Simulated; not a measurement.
# LaPb3 (Pm-3m): phonon-mediated transition temperature, part 2 of 2

Aim: the phonon-mediated transition temperature of LaPb3 (Pm-3m) at ambient pressure, over a range of μ*. The cell shown first is a relaxed one, from steps not shown here.

DFT PBEsol, scalar-relativistic, plane waves, PAW; PAW set soft_1.

So far, log mean phonon energy ħω_log (meV): step 2 (electron–phonon run: q 2×2×2, k 6×6×6, scattering 8×8×8) 7.64.

## Step 3: Coupling and resistivity: q 3×3×3, k 9×9×9, scattering 12×12×12

The next rung changes the q mesh, which sets the reach of the force constants and couplings; the k mesh of the density and its response; the scattering mesh, which samples the Fermi surface.

input.yaml reads:

```yaml
crystal:
  lattice:
    - [4.8813053688, 0.0, 0.0]
    - [0.0, 4.8813053688, 0.0]
    - [0.0, 0.0, 4.8813053688]
  atoms:
    - { symbol: La, position: [0.0, 0.0, 0.0] }
    - { symbol: Pb, position: [0.0, 0.5, 0.5] }
    - { symbol: Pb, position: [0.5, 0.0, 0.5] }
    - { symbol: Pb, position: [0.5, 0.5, 0.0] }
kpoints:
  mp_grid: { grid: [9, 9, 9] }
hamiltonian:
  xc: pbesol
  pseudopotentials: { kind: paw, paw: { folder: soft_1 }, xc_functional: pbe }
scf:
  occupations: { method: methfessel_paxton, width: 0.2 }
output:
  eigenvalues: true
phonons:
  method: dfpt
  qmesh: [3, 3, 3]
  temperatures: { t_max: 1000, t_step: 50 }
  qpath:
    path:
      - [[0.0, 0.0, 0.0], [0.0, 0.5, 0.0], [0.5, 0.5, 0.0], [0.0, 0.0, 0.0], [0.5, 0.5, 0.5], [0.0, 0.5, 0.0]]
      - [[0.5, 0.5, 0.5], [0.5, 0.5, 0.0]]
    npoints: 6
  electrical_resistivity:
    mesh: [12, 12, 12]
    temperatures: [20.0, 50.0, 80.0, 100.0, 150.0, 200.0, 273.0, 300.0, 400.0, 500.0, 600.0, 800.0]
  superconductivity: { mesh: [12, 12, 12] }
```

On the command line:

```bash
dft run input.yaml --threads 16 --pin off --max-ram 92160MiB --backend cuda --events-out ev --progress --plain --runs-dir out --max-vram 78GiB
```

Numbers of over 12 decimals in the logs are rounded to 6 here.

The program printed:

```text
[...]
Crystal: 4 atoms, lattice volume = 116.308 Å³
Basis set: ecut = 420 eV, 2301 PW (Γ), exchange–correlation on 72×72×72 points (8 copies of the dense FFT grid, shifted against one another)
Bands: 32, of which v1, the nominal top of the filled ones, is band 27 counted from 1 (26 counted from 0)
Symmetry: 48 space group operations
k-points: 35 of 729
[...]
concurrent solve slots: 12 of 16 are kept, ahead of what memory takes: no pass of the eigensolver takes more rounds on 12
[...]
SCF iter   1: F=—  HF=-41439.781686 eV  |F-HF|=—  |Δ(HF+E_count)|=         —  Δρ=1.60e-1  dr2=6.41e1  ethr=3.10e-3  ⟨swp⟩=6.1  Hψ=9314  notcnv=0
[...]
SCF iter   2: F=—  HF=-41436.939283 eV  |F-HF|=—  |Δ(HF+E_count)|=    2.84e0  S|Δr|=    0.00e0  Δρ=9.18e-2  dr2=2.23e1  ethr=3.10e-3  ⟨swp⟩=4.0  Hψ=2735  notcnv=0  defer=7
[...]
SCF iter  13: F=-41434.895194 eV  HF=-41434.895194 eV  |F-HF|=0.00e0  |Δ(HF+E_count)|=  2.91e-11  S|Δr|=    0.00e0  Δρ=3.54e-8  dr2=1.37e-12  ethr=1.00e-12  ⟨swp⟩=7.7  Hψ=6414  notcnv=0
SCF 1 converged in 13 iterations: F = -41434.895194 eV  dr2 = 1.37e-12
[...]
NSCF: frozen V_eff on 35 k-points
[...]
SCF 2 converged in 13 iterations: F = -41434.895194 eV  dr2 = 1.30e-12
[...]
SCF converged after 13 iterations
[...]
400.00      2.7141e1              no      2.7141e1      2.7141e1      2.7141e1        2.7326e1          2.7302e1
    500.00      3.4273e1              no      3.4273e1      3.4273e1      3.4273e1        3.4545e1          3.4483e1
    600.00      4.1420e1              no      4.1420e1      4.1420e1      4.1420e1        4.1820e1          4.1682e1
    800.00      5.5768e1              no      5.5768e1      5.5768e1      5.5768e1        5.6577e1          5.6140e1
[...]
vibrations of 27 cells: unjudged by the run; compare a larger repeat
[...]
--- Superconductivity: potentials and phonons of a 3×3×3 supercell ---
           mesh         λ    ħω_log (meV)  μ* declared at (meV)
       12×12×12    0.6860           7.621                8.625
          6×6×6    0.5223           7.644                8.626
          3×3×3    1.8986           8.262                8.908
  λ by the species' shares of the modes' patterns: La 0.1606, Pb 0.5254
[...]
0.08      3.436         3.567         3.402         3.400         3.422         3.421          3.422
      0.10      2.925         3.027         2.828         2.827         2.849         2.848          2.848
      0.12      2.447         2.525         2.308         2.307         2.328         2.328          2.328
      0.13      2.221         2.289         2.069         2.068         2.089         2.089          2.089
      0.14      2.004         2.063         1.844         1.843         1.863         1.863          1.863
      0.16      1.601         1.645         1.437         1.437         1.456         1.456          1.455
      0.20      0.929         0.951         0.796         0.797         0.812         0.813          0.812
[...]
vibrations of 27 cells: unjudged by the run; compare a larger repeat
[...]
```

Run time: 42 s. Hardware: 1 × NVIDIA GB200 with 16 threads of Arm Neoverse V2, shared host; peak memory 5.4 GiB; 5.3 min of CPU time.

This step gave:

```
zero point energy                                 : 0.05285 eV/cell
highest frequency, solved or plainly interpolated : 120.3 cm⁻¹
Debye temperature (second moment)                 : 139 K
resistivity at 300 K                              : 20.03 μΩ cm
coupling constant λ                               : 0.686
density of states at the Fermi level              : 1.361 states/eV a spin and cell
log mean phonon energy ħω_log                     : 7.621 meV
transport coupling constant λ_tr                  : 0.6732, 0.6732, 0.6732 (xx, yy, zz)
Drude plasma energy                               : 6.468, 6.468, 6.468 eV (xx, yy, zz)
resistivity times mean free path                  : 10.45, 10.45, 10.45 × 10⁻¹⁶ Ω m² (xx, yy, zz)
second-moment phonon energy ħω₂                   : 8.625 meV
```

Transition temperatures:

```
  μ*  McMillan Tc (K)  Allen–Dynes Tc (K)  isotropic Fermi-surface Tc (K)  isotropic full bandwidth Tc (K)  anisotropic Fermi-surface Tc (K)  anisotropic full bandwidth Tc (K)  anisotropic narrow window Tc (K)
0.08             3.44                3.57                             3.4                              3.4                              3.42                               3.42                              3.42
 0.1             2.93                3.03                            2.83                             2.83                              2.85                               2.85                              2.85
0.12             2.45                2.52                            2.31                             2.31                              2.33                               2.33                              2.33
0.13             2.22                2.29                            2.07                             2.07                              2.09                               2.09                              2.09
0.14                2                2.06                            1.84                             1.84                              1.86                               1.86                              1.86
0.16              1.6                1.64                            1.44                             1.44                              1.46                               1.46                              1.46
 0.2            0.929               0.951                           0.796                            0.797                             0.812                              0.813                             0.812
```

## Step 4: Coupling and resistivity: q 3×3×3, k 12×12×12, scattering 16×16×16

The next rung changes the k mesh of the density and its response; the scattering mesh, which samples the Fermi surface.

Edit input.yaml of step 3 so:

```diff
@@ -11,3 +11,3 @@
 kpoints:
-  mp_grid: { grid: [9, 9, 9] }
+  mp_grid: { grid: [12, 12, 12] }
 hamiltonian:
@@ -29,4 +29,4 @@
   electrical_resistivity:
-    mesh: [12, 12, 12]
+    mesh: [16, 16, 16]
     temperatures: [20.0, 50.0, 80.0, 100.0, 150.0, 200.0, 273.0, 300.0, 400.0, 500.0, 600.0, 800.0]
-  superconductivity: { mesh: [12, 12, 12] }
+  superconductivity: { mesh: [16, 16, 16] }
```

The program printed:

```text
[...]
Crystal: 4 atoms, lattice volume = 116.308 Å³
Basis set: ecut = 420 eV, 2301 PW (Γ), exchange–correlation on 72×72×72 points (8 copies of the dense FFT grid, shifted against one another)
Bands: 32, of which v1, the nominal top of the filled ones, is band 27 counted from 1 (26 counted from 0)
Symmetry: 48 space group operations
k-points: 84 of 1728
[...]
SCF iter   1: F=—  HF=-41439.781903 eV  |F-HF|=—  |Δ(HF+E_count)|=         —  Δρ=1.60e-1  dr2=6.40e1  ethr=3.10e-3  ⟨swp⟩=6.2  Hψ=21776  notcnv=0
[...]
SCF iter   2: F=—  HF=-41436.929353 eV  |F-HF|=—  |Δ(HF+E_count)|=    2.85e0  S|Δr|=    0.00e0  Δρ=9.07e-2  dr2=2.19e1  ethr=3.10e-3  ⟨swp⟩=4.0  Hψ=6597  notcnv=0
[...]
SCF iter  13: F=-41434.878361 eV  HF=-41434.878361 eV  |F-HF|=0.00e0  |Δ(HF+E_count)|=  6.55e-11  S|Δr|=    0.00e0  Δρ=7.68e-8  dr2=9.42e-12  ethr=1.00e-12  ⟨swp⟩=8.1  Hψ=16073  notcnv=0
SCF 1 converged in 13 iterations: F = -41434.878361 eV  dr2 = 9.42e-12
[...]
NSCF: frozen V_eff on 84 k-points, pencils in batches of 32, up to order 148
[...]
SCF 2 converged in 13 iterations: F = -41434.878361 eV  dr2 = 9.34e-12
[...]
SCF converged after 13 iterations
[...]
the resistivity is that of a variational response, whose dependence on the energy is improved iteratively
  at the Fermi level of each mesh (of a tensor a third of its trace):
           mesh   spin    states/(eV spin)  plasma energy (eV)         λ      λ_tr    ħω_log (meV)
       16×16×16                     1.3259              6.5518    0.6694    0.6599           7.576
          8×8×8                     1.0980              6.4064    0.5526    0.5460           7.491
          4×4×4                     1.2744              6.2761    0.5834    0.5654           7.869
  resistivity on the deck's mesh, µΩ·cm:
     T (K)       trace/3  mesh converged            xx            yy            zz    lowest order   relaxation time
     20.00     2.5461e-1              no     2.5461e-1     2.5461e-1     2.5461e-1       3.3868e-1         2.5850e-1
     50.00      2.2216e0              no      2.2216e0      2.2216e0      2.2216e0        2.3214e0          2.2187e0
     80.00      4.3451e0              no      4.3451e0      4.3451e0      4.3451e0        4.4028e0          4.3554e0
    100.00      5.6994e0              no      5.6994e0      5.6994e0      5.6994e0        5.7482e0          5.7191e0
    150.00      8.9984e0              no      8.9984e0      8.9984e0      8.9984e0        9.0525e0          9.0390e0
    200.00      1.2277e1              no      1.2277e1      1.2277e1      1.2277e1        1.2348e1          1.2337e1
    273.00      1.7091e1              no      1.7091e1      1.7091e1      1.7091e1        1.7188e1          1.7176e1
    300.00      1.8879e1              no      1.8879e1      1.8879e1      1.8879e1        1.8986e1          1.8973e1
    400.00      2.5523e1              no      2.5523e1      2.5523e1      2.5523e1        2.5673e1          2.5651e1
    500.00      3.2198e1              no      3.2198e1      3.2198e1      3.2198e1        3.2410e1          3.2360e1
    600.00      3.8904e1              no      3.8904e1      3.8904e1      3.8904e1        3.9208e1          3.9103e1
    800.00      5.2422e1              no      5.2422e1      5.2422e1      5.2422e1        5.3050e1          5.2697e1
[...]
vibrations of 27 cells: unjudged by the run; compare a larger repeat
[...]
--- Superconductivity: potentials and phonons of a 3×3×3 supercell ---
           mesh         λ    ħω_log (meV)  μ* declared at (meV)
       16×16×16    0.6694           7.576                8.595
          8×8×8    0.5526           7.491                8.515
          4×4×4    0.5834           7.869                8.708
  λ by the species' shares of the modes' patterns: La 0.1548, Pb 0.5146
[...]
0.08      3.230         3.350         3.188         3.188         3.208         3.208          3.208
      0.10      2.733         2.825         2.632         2.632         2.651         2.651          2.652
      0.12      2.268         2.338         2.130         2.130         2.149         2.149          2.149
      0.13      2.050         2.110         1.901         1.901         1.919         1.919          1.919
      0.14      1.841         1.893         1.685         1.685         1.704         1.704          1.704
      0.16      1.455         1.493         1.299         1.299         1.316         1.316          1.316
      0.20      0.819         0.838         0.699         0.700         0.713         0.714          0.714
[...]
vibrations of 27 cells: unjudged by the run; compare a larger repeat
[...]
```

It took 58 s on 1 × NVIDIA GB200 with 16 threads; peak memory 5.4 GiB.

This step gave:

```yaml
zero_point_energy: 0.05163 eV/cell
highest_frequency_solved_or_plainly_interpolated: 119.7 cm⁻¹
debye_temperature_second_moment: 136 K
resistivity_at_300_k: 18.88 μΩ cm
coupling_constant_lambda: 0.6694
density_of_states_at_the_fermi_level: 1.326 states/eV a spin and cell
log_mean_phonon_energy_omega_log: 7.576 meV
transport_coupling_constant_lambda_tr: 0.6599, 0.6599, 0.6599 (xx, yy, zz)
drude_plasma_energy: 6.552, 6.552, 6.552 eV (xx, yy, zz)
resistivity_times_mean_free_path: 10.46, 10.46, 10.46 × 10⁻¹⁶ Ω m² (xx, yy, zz)
second_moment_phonon_energy_omega: 8.595 meV
```

Transition temperatures:

```csv
μ*,McMillan Tc (K),Allen–Dynes Tc (K),isotropic Fermi-surface Tc (K),isotropic full bandwidth Tc (K),anisotropic Fermi-surface Tc (K),anisotropic full bandwidth Tc (K),anisotropic narrow window Tc (K)
0.08,3.23,3.35,3.19,3.19,3.21,3.21,3.21
0.1,2.73,2.82,2.63,2.63,2.65,2.65,2.65
0.12,2.27,2.34,2.13,2.13,2.15,2.15,2.15
0.13,2.05,2.11,1.9,1.9,1.92,1.92,1.92
0.14,1.84,1.89,1.69,1.69,1.7,1.7,1.7
0.16,1.45,1.49,1.3,1.3,1.32,1.32,1.32
0.2,0.819,0.838,0.699,0.7,0.713,0.714,0.714
```

The Eliashberg function α²F has structure finer than the step of the table below, so its rows give means over 0.5 meV, whole bins alone (the curve runs from 0.058 to 14.8 meV). Peaks (meV: height): α²F 4.71: 0.301, 6.23: 0.471, 7.04: 0.630, 8.09: 0.396, 8.79: 0.47, 9.72: 0.438, 13.33: 0.397; α²F tr 4.71: 0.296, 6.23: 0.530, 7.04: 0.711, 9.72: 0.498, 11.23: 0.247, 13.33: 0.366.

Eliashberg function α²F against phonon energy; means over each step:

```csv
phonon energy (meV),α²F,α²F tr
0.5,7.8e-5,6.7e-5
1.0,0.00122,9.2e-4
1.5,0.00358,0.00304
2.0,0.00668,0.00573
2.5,0.0123,0.0105
3.0,0.0199,0.0179
3.5,0.0315,0.0304
4.0,0.0518,0.0529
4.5,0.138,0.139
5.0,0.186,0.184
5.5,0.103,0.107
6.0,0.198,0.216
6.5,0.386,0.426
7.0,0.494,0.548
7.5,0.358,0.365
8.0,0.371,0.362
8.5,0.331,0.286
9.0,0.433,0.388
9.5,0.398,0.399
10.0,0.241,0.253
10.5,0.0586,0.0521
11.0,0.193,0.172
11.5,0.160,0.141
12.0,0.130,0.117
12.5,0.181,0.161
13.0,0.285,0.259
13.5,0.378,0.337
14.0,0.228,0.190
14.5,0.0553,0.0445
```

The Eliashberg function α²F has structure finer than the step of the table below, so its rows give means over 0.5 meV, whole bins alone (the curve runs from 0.058 to 14.8 meV). Peaks (meV: height): α²F 4.71: 0.301, 6.23: 0.471, 7.04: 0.630, 8.09: 0.396, 8.79: 0.47, 9.72: 0.438, 13.33: 0.397; La 6.23: 0.130, 7.04: 0.119, 11.23: 0.169, 13.33: 0.252; Pb 4.71: 0.285, 6.23: 0.341, 7.04: 0.510, 7.74: 0.336, 8.79: 0.448, 9.72: 0.417, 13.33: 0.145.

Table of Eliashberg function α²F by phonon energy; means over each step:

```csv
phonon energy (meV),α²F,La,Pb
0.5,7.8e-5,1.1e-5,6.7e-5
1.0,0.00122,2.3e-4,9.8e-4
1.5,0.00358,6.3e-4,0.00295
2.0,0.00668,0.00116,0.00555
2.5,0.0123,0.00206,0.0102
3.0,0.0199,0.00323,0.0166
3.5,0.0315,0.00492,0.0266
4.0,0.0518,0.00735,0.0444
4.5,0.138,0.0121,0.126
5.0,0.186,0.0110,0.175
5.5,0.103,0.00636,0.0966
6.0,0.198,0.0458,0.152
6.5,0.386,0.0960,0.290
7.0,0.494,0.0988,0.395
7.5,0.358,0.0547,0.303
8.0,0.371,0.0542,0.316
8.5,0.331,0.0278,0.303
9.0,0.433,0.0232,0.410
9.5,0.398,0.0211,0.377
10.0,0.241,0.0166,0.225
10.5,0.0586,0.0291,0.0294
11.0,0.193,0.117,0.0764
11.5,0.160,0.0963,0.0634
12.0,0.130,0.0802,0.0495
12.5,0.181,0.114,0.0669
13.0,0.285,0.181,0.104
13.5,0.378,0.240,0.138
14.0,0.228,0.145,0.0831
14.5,0.0553,0.0353,0.0199
```

Anisotropic full-bandwidth solution, weighted at the Fermi level. Gaps:

| mu* | T (K) | mean gap (meV) | 5 % (meV) | 95 % (meV) | mean Z |
| --- | --- | --- | --- | --- | --- |
| 0.1 | 0.663 | 0.413 | 0.379 | 0.436 | 1.66 |
| 0.1 | 1.33 | 0.396 | 0.363 | 0.418 | 1.66 |
| 0.1 | 1.99 | 0.322 | 0.295 | 0.34 | 1.67 |
| 0.1 | 2.39 | 0.219 | 0.201 | 0.232 | 1.67 |
| 0.13 | 0.48 | 0.296 | 0.268 | 0.314 | 1.67 |
| 0.13 | 0.96 | 0.283 | 0.257 | 0.301 | 1.67 |
| 0.13 | 1.44 | 0.23 | 0.209 | 0.244 | 1.67 |
| 0.13 | 1.73 | 0.156 | 0.142 | 0.166 | 1.67 |
| 0.16 | 0.329 | 0.201 | 0.18 | 0.214 | 1.67 |
| 0.16 | 0.658 | 0.193 | 0.173 | 0.205 | 1.67 |
| 0.16 | 0.987 | 0.156 | 0.14 | 0.167 | 1.67 |
| 0.16 | 1.18 | 0.106 | 0.0951 | 0.113 | 1.67 |

dTc/da2F against phonon energy:

```csv
phonon energy (meV),dTc/da2F (K/meV)
0.5,-
1.0,4.75
1.5,4.94
2.0,4.77
2.5,4.50
3.0,4.22
3.5,3.96
4.0,3.71
4.5,3.48
5.0,3.28
5.5,3.10
6.0,2.93
6.5,2.78
7.0,2.64
7.5,2.51
8.0,2.39
8.5,2.28
9.0,2.18
9.5,2.09
10.0,2.00
10.5,1.92
11.0,1.84
11.5,1.77
12.0,1.70
12.5,1.64
13.0,1.59
13.5,1.53
14.0,1.48
14.5,1.43
```

Table of share of the Fermi-level states by lambda of a state:

```
lambda of a state  share of the Fermi-level states
           0.5440                           3.0e-4
           0.5530                           3.0e-4
           0.5610                                0
           0.5700                           1.0e-4
           0.5780                           6.0e-4
           0.5870                           0.0421
           0.5950                           0.0018
           0.6040                           0.0091
           0.6120                           0.0236
           0.6200                            0.049
           0.6290                           0.0749
           0.6370                            0.018
           0.6460                           0.0304
           0.6540                           0.0927
           0.6630                            0.120
           0.6710                           0.0915
           0.6800                           0.0396
           0.6880                           0.0789
           0.6970                           0.0627
           0.7050                            0.216
           0.7140                            0.002
           0.7220                            0.025
           0.7310                           0.0206
           0.7390                           4.0e-4
```

## Step 5: Outcome

```
meshes                                 : q 3×3×3, k 12×12×12, scattering 16×16×16
coupling constant λ                    : 0.669
log mean phonon energy ħω_log          : 7.58 meV
Allen–Dynes Tc at μ* = 0.1             : 2.82 K
Allen–Dynes Tc at μ* = 0.13            : 2.11 K
anisotropic Eliashberg Tc at μ* = 0.1  : 2.65 K
anisotropic Eliashberg Tc at μ* = 0.13 : 1.92 K
```

In the last run (PBEsol, q 3×3×3, k 12×12×12, scattering 16×16×16), with λ = 0.67 and ħω_log = 7.58 meV, Tc at μ* = 0.13 is 2.0 K by McMillan's formula, 2.1 K by Allen and Dynes's and 1.9 K by the anisotropic Eliashberg equations. Raising μ* from 0.10 to 0.16 lowers the Allen–Dynes value from 2.8 to 1.5 K. The mean gap at a quarter of Tc gives 2Δ/k_B Tc = 3.58, against 3.53 in weak-coupling theory. By the run's own test λ is not converged in the fine mesh: it moves by 17 % between the two finest, and by up to 24 % in the other runs. The run's transport test calls it not converged in the mesh; ρ(300 K) moves by 7 % in the component that moves most. λ of these runs moves by 6 to 24 % between their two finest meshes, and Tc by more, so small gaps between the runs or to the measured value rank nothing. Over the runs, λ takes the values 0.550, 0.686 and 0.669, in the order shown. No spin–orbit coupling, which matters for Pb. μ* is a typed number, phonons are harmonic, and spin fluctuations are left out; at μ* = 0.13 McMillan's formula turns 1 % in λ into about 3.1 % in Tc.

Calculation against experiment:

| quantity | measured | Allen–Dynes, PBEsol, q 2×2×2, fine 8×8×8 | Eliashberg, PBEsol, q 2×2×2, fine 8×8×8 | Allen–Dynes, PBEsol, q 3×3×3, fine 12×12×12 | Eliashberg, PBEsol, q 3×3×3, fine 12×12×12 | Allen–Dynes, PBEsol, q 3×3×3, fine 16×16×16 | Eliashberg, PBEsol, q 3×3×3, fine 16×16×16 |
| --- | --- | --- | --- | --- | --- | --- | --- |
| superconducting transition temperature (μ* = 0.13) (kelvin) | 4.18 | 1.03 (-75.4 %) | 0.94 (-77.5 %) | 2.29 (-45.2 %) | 2.09 (-50.0 %) | 2.11 (-49.5 %) | 1.92 (-54.1 %) |

Measured values from arxiv:2109.14716 (2021).

How well it matches: For the superconducting transition temperature, of the levels listed nearest comes Allen–Dynes, PBEsol, q 3×3×3, fine 12×12×12 (-45.2 %, a clear miss) and farthest Eliashberg, PBEsol, q 2×2×2, fine 8×8×8 (-77.5 %, a clear miss). Limits of convergence are named above.

[Logs are printed without paths, hosts, clocks, repeated set-up lines and the standing remarks that a program may print on its own settings, such as how far it seeks lower states.]

[Hosts, paths, dates, database ids (printed as entryN), source tags and the programs' standing remarks are cut or masked in the printed files.]
